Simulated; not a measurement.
```cif
data_sic
_symmetry_space_group_name_H-M 'F-43m'
_symmetry_Int_Tables_number 216
_cell_length_a 4.3291
_cell_length_b 4.3291
_cell_length_c 4.3291
_cell_angle_alpha 90.000
_cell_angle_beta 90.000
_cell_angle_gamma 90.000
_cell_volume 81.13
loop_
_atom_site_label
_atom_site_type_symbol
_atom_site_symmetry_multiplicity
_atom_site_Wyckoff_symbol
_atom_site_fract_x
_atom_site_fract_y
_atom_site_fract_z
_atom_site_occupancy
Si1 Si 4 a 0.00000 0.00000 0.00000 1
C1 C 4 d 0.25000 0.25000 0.75000 1
_calc_subject 'SiC (Moissanite 3C, F-43m): relaxing the cell for a phonon run'
_calc_method 'DFT LDA, scalar-relativistic, plane waves, PAW; PAW set soft_1'
_calc_program 'unnamed code'
_calc_settings_of_one_run 'cutoff 420 eV, 12×12×12 k-mesh, fixed occupations, PAW set soft 1'
_calc_cost '3 runs, 3.3 s in all on 4 threads of Arm Neoverse V2, shared host (the runs of this entry)'
_calc_notes 'The PAW files were made for PBE and serve the other functionals too.'
_calc_space_group_after_relaxation_within_0p01_a 'F-43m'
_calc_lattice_constant_a '4.329 Å'
_calc_lattice_constant_b '4.329 Å'
_calc_lattice_constant_c '4.329 Å'
_calc_volume_per_atom '10.1 Å³'
_calc_gap_on_the_k_mesh '1.30 eV'
```

[Logs are printed without paths, hosts, clocks, repeated set-up lines and the standing remarks that a program may print on its own settings, such as how far it seeks lower states.]

[Hosts, paths, dates, database ids (printed as entryN), source tags and the programs' standing remarks are cut or masked in the printed files.]
